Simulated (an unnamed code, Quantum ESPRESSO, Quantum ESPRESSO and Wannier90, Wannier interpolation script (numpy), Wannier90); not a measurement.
# Fe3Ge: anomalous Hall and Nernst conductivities from Wannier functions

Aim: the intrinsic anomalous Hall and Nernst conductivities of Fe3Ge, and how far they are converged.

Main program and level: Quantum ESPRESSO and Wannier90; PBE, plane waves, spinors with spin–orbit coupling; Wannier interpolation.

## Step 1: Starting point

It takes space group Pm-3m (No. 221, cubic). Conventional cell: a = 3.661 Å, b = 3.661 Å, c = 3.661 Å, α = 90.00°, β = 90.00°, γ = 90.00°. Fe has 4 Ge at 2.59 Å and 8 Fe at 2.59 Å nearest. Nearest to Ge lie 12 Fe at 2.59 Å. Farther neighbours are not listed.

The cell is taken from the Materials Project. The cell comes from a database of computed structures and need not be a phase that has been made.

## Step 2: Self-consistent run

Without spin–orbit coupling the anomalous Hall conductivity of a collinear magnet vanishes, so the run uses two-component states. It also sets the energy scale for the windows of the Wannier step. With the coupling on, the direction of the moments lowers the symmetry and decides which components may be finite.

Starting order: parallel moments, majority spin along (0.00, 0.00, 1.00).

Contents of scf.in:

```
&control
  calculation = 'scf', prefix = 'w', outdir = './tmp', pseudo_dir = './pseudo'
/
&system
  ibrav = 0, nat = 4, ntyp = 2
  ecutwfc = 68
  occupations = 'smearing', smearing = 'fd', degauss = 0.003675
  nbnd = 99
  noncolin = .true., lspinorb = .true.
  starting_magnetization(1) = 0.262, angle1(1) = 0.0000, angle2(1) = 0.0000
/
&electrons
  conv_thr = 1e-09, mixing_beta = 0.4, mixing_mode = 'plain', electron_maxstep = 100
/
CELL_PARAMETERS angstrom
 3.66050052 0.00000000 0.00000000
 0.00000000 3.66050052 0.00000000
 0.00000000 0.00000000 3.66050052
ATOMIC_SPECIES
 Fe 1.0 Fe.upf
 Ge 1.0 Ge.upf
ATOMIC_POSITIONS crystal
 Fe 0.00000000 0.50000000 0.50000000
 Fe 0.50000000 0.50000000 0.00000000
 Fe 0.50000000 0.00000000 0.50000000
 Ge 0.00000000 0.00000000 0.00000000
K_POINTS automatic
 5 5 5 0 0 0
```

Command:

```console
OMP_NUM_THREADS=1 mpirun -n 4 pw.x -nk 4 -in scf.in > scf.out
```

Log:

```text
[excerpt: banner, timings and solver notes left out]
Program PWSCF v.7.5 starts
     bravais-lattice index     =            0
     lattice parameter (alat)  =       6.9173  a.u.
     unit-cell volume          =     330.9924 (a.u.)^3
     number of atoms/cell      =            4
     number of atomic types    =            2
     number of electrons       =        62.00
     number of Kohn-Sham states=           99
     kinetic-energy cutoff     =      68.0000  Ry
     charge density cutoff     =     272.0000  Ry
     scf convergence threshold =      1.0E-09
     mixing beta               =       0.4000
     number of iterations used =            8  plain     mixing
     Exchange-correlation= PBE
                           (   1   4   3   4   0   0   0)
     Noncollinear calculation with spin-orbit
     celldm(1)=   6.917343  celldm(2)=   0.000000  celldm(3)=   0.000000
     celldm(4)=   0.000000  celldm(5)=   0.000000  celldm(6)=   0.000000
     crystal axes: (cart. coord. in units of alat)
               a(1) = (   1.000000   0.000000   0.000000 )
               a(2) = (   0.000000   1.000000   0.000000 )
               a(3) = (   0.000000   0.000000   1.000000 )
     reciprocal axes: (cart. coord. in units 2 pi/alat)
               b(1) = (  1.000000  0.000000  0.000000 )
               b(2) = (  0.000000  1.000000  0.000000 )
               b(3) = (  0.000000  0.000000  1.000000 )
     PseudoPot. # 1 for Fe read from file:
     ./pseudo/Fe.upf
     Pseudo is Norm-conserving + core correction, Zval = 16.0
     Generated using ONCVPSP code by D. R. Hamann
     PseudoPot. # 2 for Ge read from file:
     ./pseudo/Ge.upf
     Pseudo is Norm-conserving + core correction, Zval = 14.0
     Generated using ONCVPSP code by D. R. Hamann
     atomic species   valence    mass     pseudopotential
     Fe               16.00     1.00000     Fe( 1.00)
     Ge               14.00     1.00000     Ge( 1.00)
     16 Sym. Ops., with inversion, found
   Cartesian axes
     site n.     atom                  positions (alat units)
         1        Fe     tau(   1) = (   0.0000000   0.5000000   0.5000000  )
         2        Fe     tau(   2) = (   0.5000000   0.5000000   0.0000000  )
         3        Fe     tau(   3) = (   0.5000000   0.0000000   0.5000000  )
         4        Ge     tau(   4) = (   0.0000000   0.0000000   0.0000000  )
     number of k points=    18  Fermi-Dirac smearing, width (Ry)=  0.0037
                       cart. coord. in units 2pi/alat
[... cut ...]
    16.8129  17.0426  17.1905  17.3515  17.5108  18.6005  18.6268  18.8524
    18.9117  19.2053  19.2276  19.4635  19.4999  19.8917  20.9065  21.0065
    21.0779  22.1605  23.0697  24.1067  26.0342  26.3340  26.5987  26.9065
    27.3709  27.7870  28.9258  29.4394  29.5489  29.9298  31.8574  32.1590
    32.5333  32.5714  33.2639  33.7514  35.2034  35.4786  36.3592  36.8606
    37.2542  37.4197  37.6795
          k = 0.4000 0.4000 0.2000 (  3149 PWs)   bands (ev):
   -70.2103 -70.2020 -70.1972 -67.6644 -67.6553 -67.6503 -37.0197 -36.9967
   -36.9789 -36.5760 -36.5652 -36.4879 -35.8401 -35.7995 -35.7816 -33.9952
   -33.9634 -33.9332 -33.5570 -33.5415 -33.4121 -33.1867 -33.1160 -33.0912
    -6.9138  -6.9089  -6.9027  -6.8945  -6.3370  -6.3354  -6.3242  -6.3164
    -6.3143  -6.3015   8.6891   8.7105  12.2877  12.6969  12.7164  13.0414
    13.8186  14.2648  14.6331  14.8167  14.8332  15.2233  15.3663  15.4404
    15.4994  15.9341  16.0592  16.1148  16.3311  16.3975  16.5153  16.5340
    16.7444  16.9590  17.2891  17.3663  17.4600  18.1404  18.1796  18.7806
    18.8260  18.9492  19.0655  19.1721  19.3535  19.6299  20.0723  20.4468
    20.6310  21.5705  23.6608  24.0915  24.7230  25.0504  26.4455  27.2833
    27.3910  27.7050  30.6971  31.0059  31.0522  31.2311  32.6966  32.9728
    33.0520  33.4269  34.2956  34.7349  36.0390  36.6425  36.8301  36.9667
    37.4597  37.7050  38.0617
     the Fermi energy is    18.3749 ev
!    total energy              =    -930.47947072 Ry
     estimated scf accuracy    <          1.2E-10 Ry
     smearing contrib. (-TS)   =      -0.00110004 Ry
     internal energy E=F+TS    =    -930.47837067 Ry
     The total energy is F=E-TS. E is the sum of the following terms:
     one-electron contribution =    -369.92644678 Ry
     hartree contribution      =     227.87227445 Ry
     xc contribution           =    -150.48901334 Ry
     ewald contribution        =    -637.93518501 Ry
     total magnetization       =    -0.00    -0.00     6.83 Bohr mag/cell
     absolute magnetization    =     7.46 Bohr mag/cell
     convergence has been achieved in  13 iterations
     XML data file, charge density, pseudopotentials, collected wavefunctions
     Called by init_run:
     Called by electrons:
     Called by c_bands:
     Called by *egterg:
     Called by h_psi:
                                        0.00s GPU  (     273 calls)
     General routines
     Parallel routines
=------------------------------------------------------------------------------=
   JOB DONE.
=------------------------------------------------------------------------------=
=------------------------------------------------------------------------------=
   JOB DONE.
=------------------------------------------------------------------------------=
```

Run time: 85 s. Hardware: 4 MPI ranks of Arm Neoverse V1, shared host; 5.6 min of CPU time.

Read from the output:

```yaml
fermi_energy: 18.37 eV
magnetization: 0, 0, 6.83 μB
absolute_magnetization: 7.46 μB
```

Spin moment in the sphere by atom:

```tsv
atom	x (μB)	y (μB)	z (μB)	size
Fe1	0.00	0.00	2.37	2.37
Fe2	0.00	0.00	2.36	2.36
Fe3	0.00	0.00	2.37	2.37
Ge4	0.00	0.00	-0.13	0.13
```

The run ends ferromagnetic, in the typed pattern.

## Step 3: Reference path

A path that lies mostly off the mesh serves as the test of the interpolation.

Contents of bands.in:

```
&control
  calculation = 'bands', prefix = 'w', outdir = './tmp', pseudo_dir = './pseudo', verbosity = 'low'
/
&system
  ibrav = 0, nat = 4, ntyp = 2
  ecutwfc = 68
  occupations = 'smearing', smearing = 'fd', degauss = 0.003675
  nbnd = 99
  noncolin = .true., lspinorb = .true.
  starting_magnetization(1) = 0.262, angle1(1) = 0.0000, angle2(1) = 0.0000
/
&electrons
  conv_thr = 1e-09, mixing_beta = 0.4, mixing_mode = 'plain', electron_maxstep = 100, diago_full_acc = .true.
/
CELL_PARAMETERS angstrom
 3.66050052 0.00000000 0.00000000
 0.00000000 3.66050052 0.00000000
 0.00000000 0.00000000 3.66050052
ATOMIC_SPECIES
 Fe 1.0 Fe.upf
 Ge 1.0 Ge.upf
ATOMIC_POSITIONS crystal
 Fe 0.00000000 0.50000000 0.50000000
 Fe 0.50000000 0.50000000 0.00000000
 Fe 0.50000000 0.00000000 0.50000000
 Ge 0.00000000 0.00000000 0.00000000
K_POINTS crystal_b
6
 0.00000000 0.00000000 0.00000000 10
 0.00000000 0.50000000 0.00000000 10
 0.50000000 0.50000000 0.00000000 10
 0.00000000 0.00000000 0.00000000 10
 0.50000000 0.50000000 0.50000000 10
 0.00000000 0.50000000 0.00000000 10
```

Command:

```console
OMP_NUM_THREADS=1 mpirun -n 4 pw.x -nk 4 -in bands.in > bands.out
```

Log:

```text
[excerpt: banner, timings and solver notes left out]
[banner, memory and clock lines left out]
     bravais-lattice index     =            0
     lattice parameter (alat)  =       6.9173  a.u.
     unit-cell volume          =     330.9924 (a.u.)^3
     number of atoms/cell      =            4
     number of atomic types    =            2
     number of electrons       =        62.00
     number of Kohn-Sham states=           99
     kinetic-energy cutoff     =      68.0000  Ry
     charge density cutoff     =     272.0000  Ry
     Exchange-correlation= PBE
[...]
15.6115  15.6315  15.9939  16.2771  16.2845  16.3778  16.3916  16.6745
    16.8366  17.3344  17.3358  17.8203  17.8386  18.1679  18.6134  18.6142
    18.8696  18.9127  19.9431  20.2093  21.2849  21.2850  22.0762  22.3246
    22.5213  22.5221  23.6351  23.6355  24.2411  24.2423  24.6011  25.1221
    25.4477  26.3624  28.1072  28.9999  32.5683  32.5684  33.0763  33.0764
    33.1983  33.3487  33.5328  33.5721  34.3782  34.3785  34.6025  34.8320
    34.8324  34.9951  36.7245
     XML data file, pseudopotentials, collected wavefunctions
                                        0.00s GPU  (     553 calls)
                                        0.00s GPU  (     553 calls)
```

The job ended after 2.1 min (4 MPI ranks).

## Step 4: States on the Wannier mesh

This interface needs every point of a uniform mesh, without symmetry, and many empty states for the outer window.

Contents of nscf.in:

```
&control
  calculation = 'nscf', prefix = 'w', outdir = './tmp', pseudo_dir = './pseudo', verbosity = 'low'
/
&system
  ibrav = 0, nat = 4, ntyp = 2
  ecutwfc = 68
  occupations = 'smearing', smearing = 'fd', degauss = 0.003675
  nbnd = 160
  noncolin = .true., lspinorb = .true.
  starting_magnetization(1) = 0.262, angle1(1) = 0.0000, angle2(1) = 0.0000
  nosym = .true., noinv = .true.
/
&electrons
  conv_thr = 1e-09, mixing_beta = 0.4, mixing_mode = 'plain', electron_maxstep = 100, diago_full_acc = .true.
/
CELL_PARAMETERS angstrom
 3.66050052 0.00000000 0.00000000
 0.00000000 3.66050052 0.00000000
 0.00000000 0.00000000 3.66050052
ATOMIC_SPECIES
 Fe 1.0 Fe.upf
 Ge 1.0 Ge.upf
ATOMIC_POSITIONS crystal
 Fe 0.00000000 0.50000000 0.50000000
 Fe 0.50000000 0.50000000 0.00000000
 Fe 0.50000000 0.00000000 0.50000000
 Ge 0.00000000 0.00000000 0.00000000
K_POINTS crystal
27
 0.0000000000 0.0000000000 0.0000000000 0.03703704
 0.0000000000 0.0000000000 0.3333333333 0.03703704
 0.0000000000 0.0000000000 0.6666666667 0.03703704
 ... (the rest of the uniform mesh)
```

Command:

```console
OMP_NUM_THREADS=1 mpirun -n 4 pw.x -nk 4 -in nscf.in > nscf.out
```

Log:

```text
[excerpt: banner, timings and solver notes left out]
[banner, memory and clock lines left out]
     bravais-lattice index     =            0
     lattice parameter (alat)  =       6.9173  a.u.
     unit-cell volume          =     330.9924 (a.u.)^3
     number of atoms/cell      =            4
     number of atomic types    =            2
     number of electrons       =        62.00
     number of Kohn-Sham states=          160
     kinetic-energy cutoff     =      68.0000  Ry
     charge density cutoff     =     272.0000  Ry
[...]
47.4905  47.6034  48.0709  48.2867  48.9568  49.2139  50.6656  50.6772
    51.1772  51.1917  52.5510  52.5941  53.0048  53.0452  53.7037  53.7048
    54.2368  54.2370  56.1146  56.1681  57.9273  57.9999  58.3768  58.4533
    60.6277  60.9067  60.9247  61.0217  61.2590  61.3875  61.4266  61.4433
    62.0986  62.1306  62.5523  62.5884  63.9692  64.4897  65.1128  65.1717
     the Fermi energy is    18.1335 ev
     (compare with:    18.3749 eV, computed in scf)
     XML data file, pseudopotentials, collected wavefunctions
                                        0.00s GPU  (     275 calls)
                                        0.00s GPU  (     275 calls)
```

Run time: 2.2 min. Hardware: 4 MPI ranks.

## Step 5: Overlaps, projections and spin matrices

Overlaps between neighbouring points give spreads and the position operator; the spin matrices serve the spin current.

Contents of pw2wan.in:

```
&inputpp
  outdir = './tmp', prefix = 'w', seedname = 'w'
  write_mmn = .true., write_amn = .true., write_spn = .true., spn_formatted = .true.
/
```

Command:

```console
OMP_NUM_THREADS=1 mpirun -n 4 pw2wannier90.x -in pw2wan.in > pw2wannier90.out
```

Log:

```text
[excerpt: banner, timings and solver notes left out]
[banner, memory and clock lines left out]
     Reading nscf_save data
     ./tmp/w.save/
     IMPORTANT: XC functional enforced from input :
     Exchange-correlation= PBE
                           (   1   4   3   4   0   0   0)
     Any further DFT definition will be discarded
     Please, verify this is what you really want
     Reading collected, re-writing distributed wavefunctions
      Spin CASE ( non-collinear )
  Wannier mode is: standalone
  -----------------
  *** Reading nnkp
  -----------------
[...]
0.000000    0.500000    0.500000  1  1  1    1.000000
[... cut ...]
  *** Compute  A projections
  Number of local k points =       27
  AMN calculated
  ---------------
  *** Compute  M
  ---------------
  Number of local k points =       27
  MMN calculated
  ------------------
  *** Compute  Spin
  ------------------
  Number of local k points =       27
  SPIN calculated
  *** Orbital terms are not computed
  *** SHC terms are not computed
  ----------------
  *** Write bands
  ----------------
  *** Plot info is not printed
  *** Parity info is not printed
  ------------
  *** Stop pp
  ------------
     Internal routines:
     Internal routines:
```

Elapsed: 25 s, on 4 MPI ranks.

## Step 6: A changed input

This run tests a mistake that is easy to make.

Contents of w.win:

```
num_wann = 62
num_bands = 126
exclude_bands = 1-34
dis_win_max = 63.15
dis_froz_max = 20.37
dis_num_iter = 100
dis_conv_tol = 1e-7
dis_mix_ratio = 0.8
num_iter = 0
conv_tol = 1e-6
conv_window = 4
num_print_cycles = 50
guiding_centres = true
spinors = true
spn_formatted = true
write_u_matrices = true
num_iters = 100
begin projections
f=0.000000,0.500000,0.500000:s;p;d
f=0.500000,0.500000,0.000000:s;p;d
f=0.500000,0.000000,0.500000:s;p;d
f=0.000000,0.000000,0.000000:s;p
end projections
begin unit_cell_cart
ang
 3.66050052 0.00000000 0.00000000
 0.00000000 3.66050052 0.00000000
 0.00000000 0.00000000 3.66050052
end unit_cell_cart
begin atoms_frac
Fe 0.00000000 0.50000000 0.50000000
Fe 0.50000000 0.50000000 0.00000000
Fe 0.50000000 0.00000000 0.50000000
Ge 0.00000000 0.00000000 0.00000000
end atoms_frac
mp_grid = 3 3 3
begin kpoints
 0.0000000000 0.0000000000 0.0000000000
 0.0000000000 0.0000000000 0.3333333333
 0.0000000000 0.0000000000 0.6666666667
 ... (the rest of the uniform mesh)
end kpoints
```

Command:

```console
OMP_NUM_THREADS=1 wannier90.x w > wannier90_bad.out
```

Log:

```text
[excerpt: banners, tables of k-points and intermediate centres left out]
The following section of file w.win contained unrecognised keywords
 num_iters = 100
 Exiting.......
 Unrecognised keyword(s) in input file, see also output file
 (rank: 0)
```

The program refused the input before any cycle.

The program's message: “Unrecognised keyword(s) in input file, see also output file”

A key was misspelt on purpose.

Wannier90 stops at any keyword that it doesn't know. The line has to be spelt as in its list of keywords or removed.

[end of part 1 of 3]

[Logs and program files are shortened in this print: banners, set-up blocks, solver, clock and traceback lines can be left out without a mark of their own.]

[Logs are printed without paths, hosts, clocks, repeated set-up lines and the standing remarks that a program may print on its own settings, such as how far it seeks lower states.]

[Hosts, paths, dates, database ids (printed as entryN), source tags and the programs' standing remarks are cut or masked in the printed files.]

[Where a cell is said to come from a database of computed structures, the database is the Materials Project.]

[Lattice constants of own cells that a recipe calls measured were typed without a cited source.]
